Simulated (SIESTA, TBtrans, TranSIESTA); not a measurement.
# Transport through 1,10-decanedithiolate between adatoms on two Au(111) faces, 3 x 3 cell (relaxed at zero bias, lead layers held), part 3 of 4

The experiment to be met: conductance 5.8e-6 G₀ ± 5.2e-7 at 300 K (scanning-tunnelling-microscope break junction, peak of the conductance histogram; Charge Transport in Single Au|Alkanedithiol|Au Junctions: Coordination Geometries and Conformational Degrees of Freedom (2008), arxiv:0802.2407). Aim: how much does the transmission of 1,10-decanedithiolate between adatoms on two Au(111) faces, 3 x 3 cell (relaxed at zero bias, lead layers held) hang on the level of theory, and what does each level cost? The current runs along the third cell vector; the first and last atoms are layers of the leads.

SIESTA 5.4.2, TBtrans 5.4.2 and TranSIESTA 5.4.2; PBE, numerical atomic orbitals (DZP, SZP on the leads), PseudoDojo norm-conserving files converted to PSML; other levels are named step by step (the session's first sound run).

So far, transmission at the Fermi level: step 5 (transmission at zero bias, 106 atoms, case PBE, DZP, SZP on …) 4.6e-5. Also open channels of the lead: step 5 7.69.

## 6. The junction at zero bias, 42 atoms, case leads gold chains, as built

This step: PBE, numerical atomic orbitals (DZP), PseudoDojo norm-conserving files converted to PSML; open system by non-equilibrium Green functions (TranSIESTA 5.4.2).

System of this step: 1,10-decanedithiolate between two Au chains. The cell holds 42 atoms: 10 Au, 2 S, 10 C and 20 H. Cell: a = 11.102 Å, b = 12.340 Å, c = 38.897 Å, α = 90.0°, β = 90.0°, γ = 90.0°. Regions: left electrode layer, 3 atoms (3 Au); scattering region, 36 atoms (4 Au, 2 S, 10 C and 20 H); right electrode layer, 3 atoms (3 Au). Vacuum lies along a and b. The structure's axis is c.

Changed here: leads gold chains, as built. Chains are far cheaper leads than surfaces, but their narrow bands differ. The electrode was run again at this level first.

File DEV.fdf:

```
SystemLabel DEV
NumberOfAtoms 42
NumberOfSpecies 4
%block ChemicalSpeciesLabel
  1 79 Au
  2 16 S
  3 6 C
  4 1 H
%endblock ChemicalSpeciesLabel
LatticeConstant 1.0 Ang
%block LatticeVectors
  11.102286 0.000000 0.000000
  0.000000 12.339808 0.000000
  0.000000 0.000000 38.896624
%endblock LatticeVectors
AtomicCoordinatesFormat Ang
%block AtomicCoordinatesAndAtomicSpecies
  5.551143 6.169904 1.300000 1
  5.551143 6.169904 3.900000 1
  5.551143 6.169904 6.500000 1
  5.551143 6.169904 9.100000 1
  5.551143 6.169904 11.700000 1
  6.540654 8.208982 12.320909 2
  7.219296 8.203609 14.005034 3
  7.852286 7.318022 14.120684 4
  7.850654 9.089808 14.124591 4
  5.461675 7.316765 14.904360 4
  5.459575 9.085270 14.904378 4
  6.096429 8.201761 15.038641 3
  6.662351 8.202055 16.461246 3
  7.298505 7.319923 16.603500 4
  7.297074 9.085171 16.603777 4
  4.909414 7.318152 17.362767 4
  4.908261 9.083206 17.363088 4
  5.544343 8.201068 17.505256 3
  6.110134 8.201161 18.926340 3
  6.745571 9.083747 19.068669 4
  6.745710 7.318685 19.068715 4
  4.356590 7.318691 19.827899 4
  4.356740 9.083753 19.827950 4
  4.992171 8.201163 19.970276 3
  5.557962 8.201062 21.391361 3
  6.194050 9.083196 21.533532 4
  6.192885 7.318142 21.533848 4
  3.805233 9.085174 22.292837 4
  3.803794 7.319926 22.293114 4
  4.439953 8.202054 22.435369 3
  5.005872 8.201758 23.857975 3
  5.642728 9.085266 23.992239 4
  5.640624 7.316760 23.992258 4
  3.251645 9.089807 24.772020 4
  3.250013 7.318020 24.775930 4
  3.883003 8.203608 24.891580 3
  4.561641 8.208984 26.575706 2
  5.551143 6.169904 27.196624 1
  5.551143 6.169904 29.796624 1
  5.551143 6.169904 32.396624 1
  5.551143 6.169904 34.996624 1
  5.551143 6.169904 37.596624 1
%endblock AtomicCoordinatesAndAtomicSpecies
XC.Functional GGA
XC.Authors PBE
PAO.BasisSize DZP
PAO.EnergyShift 0.01 Ry
PAO.SplitNorm 0.15
Mesh.Cutoff 300 Ry
ElectronicTemperature 300 K
Spin non-polarized
MaxSCFIterations 200
SCF.MustConverge true
SCF.DM.Tolerance 0.002
SCF.H.Tolerance 0.03 eV
TS.SCF.DM.Tolerance 0.0001
TS.SCF.H.Tolerance 2.205e-04 Ry
SCF.Mixer.Method Pulay
SCF.Mixer.Weight 0.1
SCF.Mixer.History 10
WriteMullikenPop 1
%block kgrid.MonkhorstPack
  1 0 0 0.0
  0 1 0 0.0
  0 0 4 0.0
%endblock kgrid.MonkhorstPack
%block TS.Elecs
  Left
  Right
%endblock TS.Elecs
%block TS.Elec.Left
  HS ELEC.TSHS
  DM-init bulk
  chemical-potential Left
  semi-inf-direction -A3
  electrode-position 1
  bulk true
  Eta 0.0001 eV
  Out-of-core true
  tbt.Out-of-core false
%endblock TS.Elec.Left
%block TS.Elec.Right
  HS ELEC.TSHS
  DM-init bulk
  chemical-potential Right
  semi-inf-direction +A3
  electrode-position end -1
  bulk true
  Eta 0.0001 eV
  Out-of-core true
  tbt.Out-of-core false
%endblock TS.Elec.Right
%block TS.ChemPots
  Left
  Right
%endblock TS.ChemPots
%block TS.ChemPot.Left
  mu V/2
  contour.eq
    begin
      C-Left
      T-Left
    end
%endblock TS.ChemPot.Left
%block TS.Contour.C-Left
  part circle
  from -130.0 eV + V/2 to -10 kT + V/2
  points 40
  method g-legendre
%endblock TS.Contour.C-Left
%block TS.Contour.T-Left
  part tail
  from prev to inf
  points 10
  method g-fermi
%endblock TS.Contour.T-Left
%block TS.ChemPot.Right
  mu -V/2
  contour.eq
    begin
      C-Right
      T-Right
    end
%endblock TS.ChemPot.Right
%block TS.Contour.C-Right
  part circle
  from -130.0 eV - V/2 to -10 kT - V/2
  points 40
  method g-legendre
%endblock TS.Contour.C-Right
%block TS.Contour.T-Right
  part tail
  from prev to inf
  points 10
  method g-fermi
%endblock TS.Contour.T-Right
TS.Elecs.Neglect.Principal true
TS.Contours.Eq.Pole 2.5 eV
%block TS.Contours.nEq
  neq
%endblock TS.Contours.nEq
%block TS.Contour.nEq.neq
  part line
  from -|V|/2 - 5 kT to |V|/2 + 5 kT
  delta 0.02 eV
  method mid-rule
%endblock TS.Contour.nEq.neq
SaveElectrostaticPotential true
DM.UseSaveDM true
SolutionMethod transiesta
TS.Voltage 0 eV
TS.SCF.dQ.Converge false
TS.Contours.nEq.Eta 0.005 eV
```

Started as:

```bash
$ OMP_NUM_THREADS=1 mpirun -n 4 siesta DEV.fdf > chain.scf0.out
```

Output:

```text
[...]
initatomlists: Number of atoms, orbitals, and projectors:     42   446   466
siesta: k-grid: Number of k-points = 3
ts: Voltage                                         =    0.0000 Volts
Attempting to read DM, EDM from TSDE file... Failed...
Attempting to read DM from file... Failed...
InitMesh: MESH = 120 x 144 x 432 = 7464960
[...]
iscf     Eharris(eV)        E_KS(eV)     FreeEng(eV)     dDmax    Ef(eV) dHmax(eV)
[...]
ts-scf:   11   -50237.533980   -50237.549424   -50237.549424  0.000750 -5.194261  0.017822
[...]
ts-q:   147.417    56.557     0.477    56.557     0.477 -0.718E-01
ts-scf:   14   -50237.546757   -50237.547157   -50237.547157  0.000084 -5.194261  0.001808
[...]
SCF Convergence by DM+H criterion
max |DM_out - DM_in|         :     0.0000838065
max |H_out - H_in|      (eV) :     0.0018082311
     Q(TS) - Q(dev)          :    -0.0717583062
SCF cycle converged after 14 iterations
Total charge                  [Q]  :    261.92824
Excess charge                [dQ]  : -7.17583E-02
siesta:         Total =  -42845.026952
siesta:         Fermi =      -5.194261
dhscf: Vacuum level (max, mean) =    0.109885   -0.272296 eV
Job completed
```

Elapsed: 56 s, on 4 MPI ranks of Arm Neoverse V2, shared host; peak memory 1.7 GiB.

The open region is not held to a fixed charge; it ends 0.072 electron under neutrality, which can shift levels.

## 7. Transmission at zero bias, 42 atoms, case leads gold chains, as built

This step: PBE, numerical atomic orbitals (DZP), PseudoDojo norm-conserving files converted to PSML; open system by non-equilibrium Green functions (TBtrans 5.4.2).

File TBT.fdf:

```
TS.Voltage 0 eV
%block TBT.k
  1 0 0 0.0
  0 1 0 0.0
  0 0 1 0.0
%endblock TBT.k
%block TBT.Contour.line
  from -2.0125 eV to 2.0125 eV
  delta 0.025 eV
  method mid-rule
%endblock TBT.Contour.line
TBT.T.Bulk true
TBT.DOS.Gf true
TBT.T.Eig 3
TBT.Elecs.Eta 0.0001 eV
TBT.DOS.A true
TBT.Current.Orb true
%include DEV.fdf
```

Started as:

```bash
$ OMP_NUM_THREADS=1 mpirun -n 4 tbtrans TBT.fdf > chain.tbt0.out
```

Output:

```text
[set-up: chosen lines alone; mixer, timer, moment and ruler lines and repeats of a warning are left out throughout]
                           *  WELCOME TO TBtrans  *
reinit: Reading from file TBT.fdf
reinit: System Label: DEV
tbt: Number of transport k-points = 1
tbt: Electronic temperature (reference)             =  300.0000 K
tbt: No applied bias
tbt:           >> Electrodes <<
tbt: >> Left
tbt:   Chemical shift                               =    0.000000 eV
tbt:   Electronic temperature                       =  300.000000 K
[...]
tbt:   Electronic temperature                       =  300.000000 K
tbt:   Electrode self-energy imaginary Eta          =  0.1000E-03 eV
ts:              >> TBtrans contour <<
 Left principal cell is perfect!
 Right principal cell is perfect!
Region (36): [A]-device
  [ 4 -- 39 ]
  [ 1 -- 3 ]
  [ 4 -- 5 ]
  [ 40 -- 42 ]
  [ 38 -- 39 ]
Region (6): [TRI] device region
tbt: [memory] sum of electrode and sparse: 2.885 MB
tbt: Estimated file size of DEV.TBT.nc: 31.280 MB
[...]
Currents (ensure entire Fermi function window):
Left -> Right, V [V] / I [A]:  0.00000     V /  0.00000     A
Left -> Right, V [V] / P [W]:  0.00000     V /  0.00000     W
```

It took 2.1 s on 4 MPI ranks; peak memory 0.26 GiB.

One spin. Table of transmission by energy, zero at the Fermi level:

energy (eV), log10 transmission and a bar from the least value:
```
   -2.000       -2.3 ########################
   -1.800       -1.7 ##########################
   -1.625       -0.8 #############################
   -1.600       -0.8 #############################
   -1.400       -2.5 #######################
   -1.200       -3.8 ###################
   -1.000       -4.3 #################
   -0.800       -4.3 #################
   -0.600       -4.1 ##################
   -0.400       -3.6 ####################
   -0.200       -2.0 #########################
   -0.125       -0.5 ##############################
    0.000       -3.5 ####################
    0.200       -5.2 ###############
    0.400       -6.0 ############
    0.600       -6.7 #########
    0.800       -7.5 #######
    1.000       -9.5 
    1.200       -9.0 ##
    1.400       -9.5 
    1.600       -8.8 ###
    1.800       -7.8 ######
    2.000       -7.3 #######
```

The conductance is 0.0114 G0, 251 times that of the case PBE, DZP, SZP on leads, periodic. That is a thermal mean; T at the Fermi level itself gives 3.4e-4 G0.

## 8. Self-consistent junction, 0 V, 106 atoms, case basis SZ, basis lead SZ

This step: PBE, numerical atomic orbitals (SZ, SZ on the leads), PseudoDojo norm-conserving files converted to PSML; periodic run of the junction (SIESTA 5.4.2).

System of this step: 1,10-decanedithiolate between adatoms on two Au(111) faces, 3 x 3 cell as built, then relaxed. The cell holds 106 atoms: 74 Au, 2 S, 10 C and 20 H. Its edges and angles: a = 8.846 Å, b = 8.846 Å, c = 36.683 Å, α = 90.0°, β = 90.0°, γ = 60.0°. Regions: left electrode layer, 27 atoms (27 Au); scattering region, 52 atoms (20 Au, 2 S, 10 C and 20 H); right electrode layer, 27 atoms (27 Au). The structure's axis is c.

Changed here: basis SZ, basis lead SZ. A smaller basis is cheaper as a rule and a larger one more complete; the conductance shows what that is worth. The electrode was run again at this level first.

File DEV.fdf:

```
SystemLabel DEV
NumberOfAtoms 106
NumberOfSpecies 4
%block ChemicalSpeciesLabel
  1 79 Au
  2 16 S
  3 6 C
  4 1 H
%endblock ChemicalSpeciesLabel
LatticeConstant 1.0 Ang
%block LatticeVectors
  8.845906 0.000000 0.000000
  4.422953 7.660779 0.000000
  0.000000 0.000000 36.683069
%endblock LatticeVectors
AtomicCoordinatesFormat Ang
%block AtomicCoordinatesAndAtomicSpecies
  0.000000 0.000000 1.203775 1
  1.474318 2.553593 1.203775 1
  2.948635 5.107186 1.203775 1
  2.948635 0.000000 1.203775 1
  4.422953 2.553593 1.203775 1
  5.897271 5.107186 1.203775 1
  5.897271 0.000000 1.203775 1
  7.371588 2.553593 1.203775 1
  8.845906 5.107186 1.203775 1
  1.474318 0.851198 3.611326 1
  2.948635 3.404791 3.611326 1
  4.422953 5.958384 3.611326 1
  4.422953 0.851198 3.611326 1
  5.897271 3.404791 3.611326 1
  7.371588 5.958384 3.611326 1
  7.371588 0.851198 3.611326 1
  8.845906 3.404791 3.611326 1
  10.320223 5.958384 3.611326 1
  2.948635 1.702395 6.018877 1
  4.422953 4.255988 6.018877 1
  5.897271 6.809581 6.018877 1
  5.897271 1.702395 6.018877 1
  7.371588 4.255988 6.018877 1
  8.845906 6.809581 6.018877 1
  8.845906 1.702395 6.018877 1
  10.320223 4.255988 6.018877 1
  11.794541 6.809581 6.018877 1
  4.378836 2.677445 8.202647 1
  4.160232 5.073841 8.603104 2
  4.836912 5.168658 10.333963 3
[... 70 atom lines left out ...]
  5.897271 1.702395 35.479294 1
  7.371588 4.255988 35.479294 1
  8.845906 6.809581 35.479294 1
  8.845906 1.702395 35.479294 1
  10.320223 4.255988 35.479294 1
  11.794541 6.809581 35.479294 1
%endblock AtomicCoordinatesAndAtomicSpecies
XC.Functional GGA
XC.Authors PBE
PAO.BasisSize SZ
PAO.EnergyShift 0.01 Ry
PAO.SplitNorm 0.15
Mesh.Cutoff 250 Ry
ElectronicTemperature 300 K
Spin non-polarized
MaxSCFIterations 200
SCF.MustConverge true
SCF.DM.Tolerance 0.0001
SCF.H.Tolerance 0.001 eV
SCF.Mixer.Method Pulay
SCF.Mixer.Weight 0.05
SCF.Mixer.History 10
WriteMullikenPop 1
%block PAO.BasisSizes
  Au SZ
%endblock PAO.BasisSizes
%block kgrid.MonkhorstPack
  3 0 0 0.0
  0 3 0 0.0
  0 0 1 0.0
%endblock kgrid.MonkhorstPack
%block TS.Elecs
  Left
  Right
%endblock TS.Elecs
%block TS.Elec.Left
  HS ELEC.TSHS
  chemical-potential Left
  semi-inf-direction -A3
  electrode-position 1
  bulk false
  Eta 0.0001 eV
  Out-of-core true
  tbt.Out-of-core false
%endblock TS.Elec.Left
%block TS.Elec.Right
  HS ELEC.TSHS
  chemical-potential Right
  semi-inf-direction +A3
  electrode-position end -1
  bulk false
  Eta 0.0001 eV
  Out-of-core true
  tbt.Out-of-core false
%endblock TS.Elec.Right
%block TS.ChemPots
  Left
  Right
%endblock TS.ChemPots
%block TS.ChemPot.Left
  mu V/2
  contour.eq
    begin
      C-Left
      T-Left
    end
%endblock TS.ChemPot.Left
%block TS.Contour.C-Left
  part circle
  from -130.0 eV + V/2 to -10 kT + V/2
  points 40
  method g-legendre
%endblock TS.Contour.C-Left
%block TS.Contour.T-Left
  part tail
  from prev to inf
  points 10
  method g-fermi
%endblock TS.Contour.T-Left
%block TS.ChemPot.Right
  mu -V/2
  contour.eq
    begin
      C-Right
      T-Right
    end
%endblock TS.ChemPot.Right
%block TS.Contour.C-Right
  part circle
  from -130.0 eV - V/2 to -10 kT - V/2
  points 40
  method g-legendre
%endblock TS.Contour.C-Right
%block TS.Contour.T-Right
  part tail
  from prev to inf
  points 10
  method g-fermi
%endblock TS.Contour.T-Right
TS.Elecs.Neglect.Principal true
TS.Contours.Eq.Pole 2.5 eV
%block TS.Contours.nEq
  neq
%endblock TS.Contours.nEq
%block TS.Contour.nEq.neq
  part line
  from -|V|/2 - 5 kT to |V|/2 + 5 kT
  delta 0.02 eV
  method mid-rule
%endblock TS.Contour.nEq.neq
SaveElectrostaticPotential true
DM.UseSaveDM true
SolutionMethod diagon
TS.HS.Save true
```

Started as:

```bash
$ OMP_NUM_THREADS=1 mpirun -n 4 siesta DEV.fdf > sz.scf0.out
```

Output:

```text
[...]
initatomlists: Number of atoms, orbitals, and projectors:    106   808  2066
siesta: k-grid: Number of k-points = 5
Attempting to read DM from file... Failed...
InitMesh: MESH = 80 x 80 x 360 = 2304000
[...]
iscf     Eharris(eV)        E_KS(eV)     FreeEng(eV)     dDmax    Ef(eV) dHmax(eV)
[...]
scf:   18  -300501.269255  -300501.269259  -300501.313594  0.000048  0.809879  0.004881
   scf:   19  -300501.269263  -300501.269263  -300501.313595  0.000062  0.809713  0.002865
   scf:   20  -300501.269262  -300501.269262  -300501.313596  0.000028  0.809954  0.001276
   scf:   21  -300501.269261  -300501.269262  -300501.313596  0.000047  0.810138  0.000793
[...]
SCF Convergence by DM+H criterion
max |DM_out - DM_in|         :     0.0000466390
max |H_out - H_in|      (eV) :     0.0007928444
SCF cycle converged after 21 iterations
siesta:         Total = -300501.269262
siesta:         Fermi =       0.810138
dhscf: Vacuum level (max, mean) =    2.344008    2.045892 eV
Job completed
```

Wall time 89 s (4 MPI ranks); peak memory 1.1 GiB.

The largest force on an atom between the electrode layers is 2.6 eV/Å.

## 9. Transmission at zero bias, 106 atoms, case basis SZ, basis lead SZ

This step: PBE, numerical atomic orbitals (SZ, SZ on the leads), PseudoDojo norm-conserving files converted to PSML; Hamiltonian of the periodic cell between leads' self-energies (TBtrans 5.4.2).

File TBT.fdf:

```
TS.Voltage 0 eV
TBT.HS DEV.TSHS
%block TBT.k
  4 0 0 0.0
  0 4 0 0.0
  0 0 1 0.0
%endblock TBT.k
%block TBT.Contour.line
  from -0.62 eV to 0.62 eV
  delta 0.04 eV
  method mid-rule
%endblock TBT.Contour.line
TBT.T.Bulk true
TBT.DOS.Gf true
TBT.T.Eig 3
TBT.Elecs.Eta 0.0001 eV
%include DEV.fdf
```

Started as:

```bash
$ OMP_NUM_THREADS=1 mpirun -n 4 tbtrans TBT.fdf > sz.tbt0.out
```

Output:

```text
[set-up: chosen lines alone; mixer, timer, moment and ruler lines and repeats of a warning are left out throughout]
                           *  WELCOME TO TBtrans  *
reinit: Reading from file TBT.fdf
reinit: System Label: DEV
tbt: Number of transport k-points = 10
tbt: Electronic temperature (reference)             =  300.0000 K
tbt: No applied bias
tbt:           >> Electrodes <<
tbt: >> Left
tbt:   Chemical shift                               =    0.000000 eV
tbt:   Electronic temperature                       =  300.000000 K
[...]
tbt:   Electronic temperature                       =  300.000000 K
tbt:   Electrode self-energy imaginary Eta          =  0.1000E-03 eV
ts:              >> TBtrans contour <<
 Left principal cell is perfect!
 Right principal cell is perfect!
Region (52): [A]-device
  [ 28 -- 79 ]
  [ 1 -- 27 ]
  [ 28 -- 35 ]
  [ 80 -- 106 ]
  [ 62 -- 79 ]
Region (5): [TRI] device region
tbt: [memory] sum of electrode and sparse: 15.018 MB
tbt: Estimated file size of DEV.TBT.nc: 996.418 kB
[...]
Currents (ensure entire Fermi function window):
Left -> Right, V [V] / I [A]:  0.00000     V /  0.00000     A
Left -> Right, V [V] / P [W]:  0.00000     V /  0.00000     W
```

Elapsed: 2.5 min, on 4 MPI ranks; peak memory 0.29 GiB.

One spin. The transmission by energy, zero at the Fermi level:

energy (eV), transmission and a bar from the least value:
```
   -0.600    0.00001 #
   -0.560    0.00001 #
   -0.520    0.00001 #
   -0.480    0.00001 
   -0.440    0.00001 
   -0.400    0.00001 #
   -0.360    0.00001 #
   -0.320    0.00001 #
   -0.280    0.00001 #
   -0.240    0.00001 #
   -0.200    0.00001 #
   -0.160    0.00001 ##
   -0.120    0.00001 ##
   -0.080    0.00001 ###
   -0.040    0.00001 ###
    0.000    0.00001 ####
    0.040    0.00001 #####
    0.080    0.00001 ######
    0.120    0.00001 #######
    0.160    0.00001 ########
    0.200    0.00001 #########
    0.240    0.00001 ##########
    0.280    0.00001 ############
    0.320    0.00001 #############
    0.360    0.00001 ###############
    0.400    0.00001 #################
    0.440    0.00001 ###################
    0.480    0.00001 #####################
    0.520    0.00001 #######################
    0.560    0.00001 ###########################
    0.600    0.00001 ##############################
```

The conductance is 8.5e-6 G0, 0.19 times that of the case PBE, DZP, SZP on leads, periodic. At the Fermi level one eigenchannel carries it, with T = 8.5e-6 (means over the transverse mesh). The thermopower is negative, since T(E) rises through the Fermi level.

## 10. Self-consistent junction, 0 V, 106 atoms, case functional LDA

This step: LDA, numerical atomic orbitals (DZP, SZP on the leads), PseudoDojo norm-conserving files converted to PSML; periodic run of the junction (SIESTA 5.4.2).

Changed here: functional LDA. The functional moves the levels of the channel against the Fermi level. The electrode was run again at this level first.

DEV.fdf, as its differences from that of step 8:

```diff
@@ -55,5 +55,5 @@
 %endblock AtomicCoordinatesAndAtomicSpecies
-XC.Functional GGA
-XC.Authors PBE
-PAO.BasisSize SZ
+XC.Functional LDA
+XC.Authors PW92
+PAO.BasisSize DZP
 PAO.EnergyShift 0.01 Ry
@@ -72,3 +72,3 @@
 %block PAO.BasisSizes
-  Au SZ
+  Au SZP
 %endblock PAO.BasisSizes
```

Started as:

```bash
$ OMP_NUM_THREADS=1 mpirun -n 4 siesta DEV.fdf > lda.scf0.out
```

Output:

```text
[...]
initatomlists: Number of atoms, orbitals, and projectors:    106  1218  2066
siesta: k-grid: Number of k-points = 5
Attempting to read DM from file... Failed...
InitMesh: MESH = 80 x 80 x 360 = 2304000
[...]
iscf     Eharris(eV)        E_KS(eV)     FreeEng(eV)     dDmax    Ef(eV) dHmax(eV)
[...]
scf:   21  -299523.278645  -299523.278637  -299523.308786  0.000036 -2.958240  0.003012
   scf:   22  -299523.278649  -299523.278643  -299523.308788  0.000030 -2.958211  0.002293
   scf:   23  -299523.278652  -299523.278648  -299523.308790  0.000032 -2.958185  0.001966
   scf:   24  -299523.278650  -299523.278649  -299523.308791  0.000069 -2.958159  0.000988
[...]
SCF Convergence by DM+H criterion
max |DM_out - DM_in|         :     0.0000690634
max |H_out - H_in|      (eV) :     0.0009881262
SCF cycle converged after 24 iterations
siesta:         Total = -299523.278649
siesta:         Fermi =      -2.958159
dhscf: Vacuum level (max, mean) =    1.423916    0.843374 eV
Job completed
```

Wall time 4.5 min (4 MPI ranks); peak memory 1.5 GiB.

The largest force on an atom between the electrode layers is 1.9 eV/Å; atoms there that the relaxation held count too.

[end of part 3 of 4]

[Logs are printed without paths, hosts, clocks, repeated set-up lines and the standing remarks that a program may print on its own settings, such as how far it seeks lower states.]

[Hosts, paths, dates, database ids (printed as entryN), source tags and the programs' standing remarks are cut or masked in the printed files.]

[The hand estimate by Mott's formula is printed only where it lies within 25 % of the full integral.]
